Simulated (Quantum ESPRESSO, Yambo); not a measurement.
# Quasiparticle gap of RbCl (Pm-3m) in Yambo, part 3 of 3

Aim: the G0W0 gap of RbCl (Pm-3m) on LDA, step by step.

Quantum ESPRESSO 7.5 and Yambo 5.3.0; LDA and many-body steps on it, plane waves. Known limits of the many-body steps: not at the basis limit; no spin-orbit coupling; coarse k mesh.

So far. Step 3 (Bands along the symmetry lines): The gap is 4.524 eV, as in the run before at this level. Step 4 (Empty states on the mesh, 4×4×4 mesh, 146 bands): On this mesh the gap is 4.524 eV.

### 6. Screening and self-energy, 4×4×4 mesh, 146 bands, screening to 163.3 eV

G0W0 replaces the xc potential by the self-energy, built once from these orbitals. Only a window of levels is corrected, while the sums run over the empty bands that the input names.

This step: G0W0 on LDA, plane waves, norm-conserving pseudopotentials.

Input file gw1.in:

```
HF_and_locXC
gw0
dyson
ppa
em1d
rim_cut
RandQpts= 1000000
RandGvec= 1 RL
EXXRLvcs= 48 Ry
VXCRLvcs= 192 Ry
Chimod= "HARTREE"
% BndsRnXp
 1 | 146 |
%
NGsBlkXp= 12 Ry
% LongDrXp
 1 | 1 | 1 |
%
% GbndRnge
 1 | 146 |
%
DysSolver= "n"
ExtendOut
PPAPntXp= 27.21138 eV
% QPkrange
 1 | 10 | 6 | 14 |
%
```

Run with:

```
> OMP_NUM_THREADS=1 mpirun -n 4 yambo -F gw1.in -J gw1 -C gw1 > gw1.log
```

Output:

```text
 Yambo, version 5.3.0

 [02] CORE Variables Setup
 =========================

  [... cell, symmetries and grids as in the set-up ...]

  [02.05] Energies & Occupations
  ==============================

  [X] === General ===
  [X] Electronic Temperature                        :  0.000000  0.000000 [eV K]
  [X] Bosonic    Temperature                        :  0.000000  0.000000 [eV K]
  [X] Finite Temperature mode                       : no
  [X] El. density                                   :  0.26240E+24 [cm-3]
  [X] Fermi Level                                   :  2.403664 [eV]

  [X] === Gaps and Widths ===
  [X] Conduction Band Min                           :  4.523523 [eV]
  [X] Valence Band Max                              :  0.000000 [eV]
  [X] Filled Bands                                  :   8
  [X] Empty Bands                                   :    9  146
  [X] Direct Gap                                    :  4.620108 [eV]
  [X] Direct Gap localized at k                     :  1
  [X] Indirect Gap                                  :  4.523523 [eV]
  [X] Indirect Gap between kpts                     :   6   1
  [X] Last valence band width                       :  1.274459 [eV]
  [X] 1st conduction band width                     :  4.785689 [eV]

 [03] Transferred momenta grid and indexing
 ==========================================

 IBZ Q-points                                      :  10
 BZ  Q-points                                      :   64

 K/Q-points units:
 rlu = crystal or reduced units; cc = cartesian coordinates; iku = interal k-units

 Q [ 1]         [rlu]:  0.000000  0.000000  0.000000
 Q [ 2]         [rlu]:  0.000000  0.000000  0.250000
 Q [ 3]         [rlu]:  0.000000  0.000000 -0.500000
 Q [ 4]         [rlu]:  0.000000  0.250000  0.250000
 Q [ 5]         [rlu]:  0.000000  0.250000 -0.500000
 Q [ 6]         [rlu]:  0.000000 -0.500000 -0.500000
 Q [ 7]         [rlu]:  0.250000  0.250000  0.250000
 Q [ 8]         [rlu]:  0.250000  0.250000 -0.500000
 Q [ 9]         [rlu]:  0.250000 -0.500000 -0.500000
 Q [10]         [rlu]: -0.500000 -0.500000 -0.500000

 [04] Coloumb potential Random Integration (RIM)
 ===============================================

  [04.01] RIM initialization
  ==========================

  * Diagonal components only detected *

  8 x (sBL volume)        :  0.075352 [a.u.]
  sBZ random points       :  1000000
  Points outside the sBZ  :   7992674
  RL volume               :  0.602820 [a.u.]
  Integrated volume       :  0.603372 [a.u.]

  [04.02] RIM integrals
  =====================

  Gamma point sphere radius             :  0.076615 [a.u.]
  Points outside the sphere             :   799758
  [Int_sBZ(q=0) 1/q^2]*(Vol_sBZ)^(-1/3) =:  7.677921
                                 should be <:  7.795600

  Summary of Coulomb integrals for non-metallic bands |Q|[au] RIM/Bare

  Q [1] 0.100000E-4 0.984904 * Q [2] 0.211188 1.050352
  Q [4] 0.298665 1.048056 * Q [7] 0.365788 1.034451
  Q [3] 0.422376 1.019613 * Q [5] 0.472231 1.017752
  Q [8] 0.517303 1.015471 * Q [6] 0.597330 1.012155
  Q [9] 0.633564 1.010963 * Q [10] 0.731577 1.008585

 [05] Dipoles
 ============

  [05.01] Setup: observables and procedures
  =========================================

 [06] Dynamic Dielectric Matrix (PPA)
 ====================================

 [WR./gw1//ndb.pp]---------------------------------------------------------------
  Brillouin Zone Q/K grids (IBZ/BZ)                :   10   64   10   64
  RL vectors                                       :  3071 [WF]
  Coulomb cutoff potential                         : none
  Electronic Temperature                           :  0.000000 [K]
  Bosonic    Temperature                           :  0.000000 [K]
  PPA    diel. fun.  energies                      : Slater exchange(X)+Perdew & Wang(C)
  wavefunctions                                    : Slater exchange(X)+Perdew & Wang(C)
  Global Gauge                                     : length
  X matrix size                                    :  305
  X band range                                     :    1  146
  X e/h energy range                               : -1.000000 -1.000000 [eV]
  X Time ordering                                  : R
  X Hxc Kernel                                     : HARTREE
  X Drude frequency                                :  0.000000  0.000000
  X poles                                          :  100.0000 [o/o]
  RL vectors in the sum                            :  3071
  [r,Vnl] included                                 : yes
  Field direction                                  :  0.577350E-5  0.577350E-5  0.577350E-5
  BZ energy Double Grid                            : no
  BZ energy DbGd points                            : 0
  BZ Q point size factor                           : -1.000000
  X Optical Averaged directions                    : none

 [07] Local Exchange-Correlation + Non-Local Fock
 ================================================

 [VXC] Plane waves :  18613
 [EXS] Plane waves :  2373

 QP @ state[ 1 ] K range:   1  10
 QP @ state[ 1 ] b range:   6  14

 [xc] Functional : Slater exchange(X)+Perdew & Wang(C)
 [xc] LIBXC used to calculate xc functional
  PP Number of Atomic Species                      :  2
  NLCC RL compoments                               :  18613
  PP Number of Atomic Species                      :  2
  NLCC RL compoments                               :  18613

 [xc] E_xc :  -6.572654 [Ha]
      E_xc :  -13.14531 [Ry]

  Local XC kind (lXC) : Slater exchange(X)+Perdew & Wang(C)
  Non-Local XC kind (nlXC) : Hartree-Fock

  Corrections @ K [1] :  [eV]
 <6|nlXC|6> = -18.47487  0.34506E-17 <6|lXC|6> = -14.04641 -0.18882E-15
 <7|nlXC|7> = -18.47493 -0.59683E-17 <7|lXC|7> = -14.04641 -0.25804E-20
 <8|nlXC|8> = -18.47496 -0.40979E-17 <8|lXC|8> = -14.04641 -0.94414E-16
 <9|nlXC|9> = -3.920828 -0.58146E-20 <9|lXC|9> = -8.461325  0.18886E-15
 <10|nlXC|10> = -3.535366  0.87375E-18 <10|lXC|10> = -8.218430 -0.47202E-16
 <11|nlXC|11> = -3.535366  0.74809E-18 <11|lXC|11> = -8.218430 -0.18881E-15
 <12|nlXC|12> = -4.964526  0.89764E-18 <12|lXC|12> = -10.76823 -0.13636E-19
 <13|nlXC|13> = -4.964506 -0.22828E-18 <13|lXC|13> = -10.76823 -0.59825E-20
 <14|nlXC|14> = -4.964521  0.20466E-17 <14|lXC|14> = -10.76823 -0.35400E-16

  Corrections @ K [2] :  [eV]
 <6|nlXC|6> = -17.28669  0.62335E-17 <6|lXC|6> = -12.86644 -0.14162E-15
[...]
Corrections @ K [3] :  [eV]
[...]
Corrections @ K [4] :  [eV]
[...]
Corrections @ K [5] :  [eV]
[...]
[... 4 further k-points ...]
  Corrections @ K [10] :  [eV]
[...]
<10|nlXC|10> = -4.039672  0.10270E-18 <10|lXC|10> = -9.052996  0.47575E-17
 <11|nlXC|11> = -4.039753  0.61345E-18 <11|lXC|11> = -9.052995 -0.58901E-17
 <12|nlXC|12> = -5.625672 -0.48138E-18 <12|lXC|12> = -11.07861 -0.55319E-16
 <13|nlXC|13> = -5.625741  0.24989E-18 <13|lXC|13> = -11.07861  0.94411E-16
 <14|nlXC|14> = -5.625654  0.57308E-18 <14|lXC|14> = -11.07861  0.44211E-17

  [07.01] Hartree-Fock occupations report
  =======================================

  [Hartree-Fock] === General ===
  [Hartree-Fock] Electronic Temperature             :  0.000000  0.000000 [eV K]
  [Hartree-Fock] Bosonic    Temperature             :  0.000000  0.000000 [eV K]
  [Hartree-Fock] Finite Temperature mode            : no
  [Hartree-Fock] El. density                        :  0.26240E+24 [cm-3]
  [Hartree-Fock] Fermi Level                        :  2.403664 [eV]

  [Hartree-Fock] === Gaps and Widths ===
  [Hartree-Fock] Conduction Band Min                :  9.064020 [eV]
  [Hartree-Fock] Valence Band Max                   : -4.429174 [eV]
  [Hartree-Fock] Filled Bands                       :   8
  [Hartree-Fock] Empty Bands                        :    9  146
  [Hartree-Fock] Direct Gap                         :  13.58915 [eV]
  [Hartree-Fock] Direct Gap localized at k          :  1
  [Hartree-Fock] Indirect Gap                       :  13.49319 [eV]
  [Hartree-Fock] Indirect Gap between kpts          :   6   1
  [Hartree-Fock] Last valence band width            :  1.478850 [eV]
  [Hartree-Fock] 1st conduction band width          :  5.258517 [eV]

 [08] Dyson equation: Newton solver
 ==================================

  [08.01] G0W0 (W PPA)
  ====================

  [  GW  ] Bands range     :    1  146
  [GW/PPA] G damping       :  0.100000 [eV]

  QP @ state[ 1 ] K range:   1  10
  QP @ state[ 1 ] b range:   6  14

   Sc/G bands                                       :    1  146
   Sc/G damping                                     :  0.100000 ev
   Sc bands terminator                              : no
   Sx RL components                                 :  2373

   QP @ state[ 1 ] K range                          :   1  10
   QP @ state[ 1 ] b range                          :   6  14
   GF energies kind                                 : Slater exchange(X)+Perdew & Wang(C)
   GF WF`s kind                                     : Slater exchange(X)+Perdew & Wang(C)
   Xs energies kind                                 : Slater exchange(X)+Perdew & Wang(C)
   Xs WF`s kind                                     : Slater exchange(X)+Perdew & Wang(C)

 [11] Game Over & Game summary
```

This step gave:

| Property | Result |
| --- | --- |
| G0W0 gap on the mesh | 7.619 eV |
| starting gap on the mesh | 4.524 eV |
| k of the valence top | 0, -0.5, -0.5 |
| k of the conduction bottom | 0, 0, 0 |
| least direct G0W0 gap on the computed points | 7.714 eV |
| Z at the valence top | 0.8062 |
| Z at the conduction bottom | 0.8659 |

The gap on the mesh goes from 4.52 eV to 7.62 eV, a correction of +3.10 eV.

Limits: finite bands, cutoff and mesh; no spin-orbit coupling; coarse k mesh. v1 is the top filled band, c1 the lowest empty one. The levels before and after the correction (eV, zero at the valence-band top of each column):

```tsv
	conduction bottom	valence top
Kohn-Sham	4.52	0.00
G0W0	7.62	0.00
```

```tsv
	level	energy (eV)
Kohn-Sham	Γ v3-v1	-0.097
Kohn-Sham	Γ c1	4.524
Kohn-Sham	Γ c2-c3	5.928
Kohn-Sham	Γ c4	10.829
Kohn-Sham	(0 -0.5 -0.5) v3-v2	-0.864
Kohn-Sham	(0 -0.5 -0.5) v1	0.000
Kohn-Sham	(0 -0.5 -0.5) c1	5.838
Kohn-Sham	(0 -0.5 -0.5) c2	6.638
Kohn-Sham	(0 -0.5 -0.5) c3-c4	8.638
G0W0	Γ v3-v1	-0.094
G0W0	Γ c1	7.619
G0W0	Γ c2-c3	9.244
G0W0	Γ c4	14.794
G0W0	(0 -0.5 -0.5) v3-v2	-0.869
G0W0	(0 -0.5 -0.5) v1	0.000
G0W0	(0 -0.5 -0.5) c1	9.127
G0W0	(0 -0.5 -0.5) c2	9.975
G0W0	(0 -0.5 -0.5) c3-c4	12.257
```

### 7. Where the time went

Times are wall times on the hardware named with each run, good to a factor of about two.

```tsv
step	time	memory (GiB)
ground state	3 s	0.25
bands along the symmetry lines	2.8 s	0.23
empty states on the mesh	9.3 s	0.34
```

### 8. Results

| Quantity | Value |
| --- | --- |
| LDA gap | 4.52 eV, indirect |
| G0W0 gap on the mesh | 7.62 eV |
| GW settings | 4×4×4 mesh, 146 bands, screening to 163.3 eV, Godby-Needs plasmon pole |
| known limits | not at the basis limit; no spin-orbit coupling; coarse k mesh |

G0W0 moves the gap on the mesh from 4.52 eV to 7.62 eV (+3.10 eV), with Z of 0.81 and 0.87 at the edges. The dearest step here is «screening and self-energy». Bands and cutoff are finite, so the gap is not at the basis limit. The miss can reach some tenths of an eV and take either sign; the mesh is an error of its own. The 4×4×4 mesh is coarse for this cell, which bears on the long-range parts of exchange and screening. The many-body steps are scalar-relativistic: spin-orbit coupling is not in them.

[Paths, hosts, dates, memory and timing lines, banners, echoed tables and standing remarks are left out of the program output.]

[Logs are printed without paths, hosts, clocks, repeated set-up lines and the standing remarks that a program may print on its own settings, such as how far it seeks lower states.]

[Runs of the session that timed out or met a known fault of the program may be left out.]

[Hosts, paths, dates, database ids (printed as entryN), source tags and the programs' standing remarks are cut or masked in the printed files.]
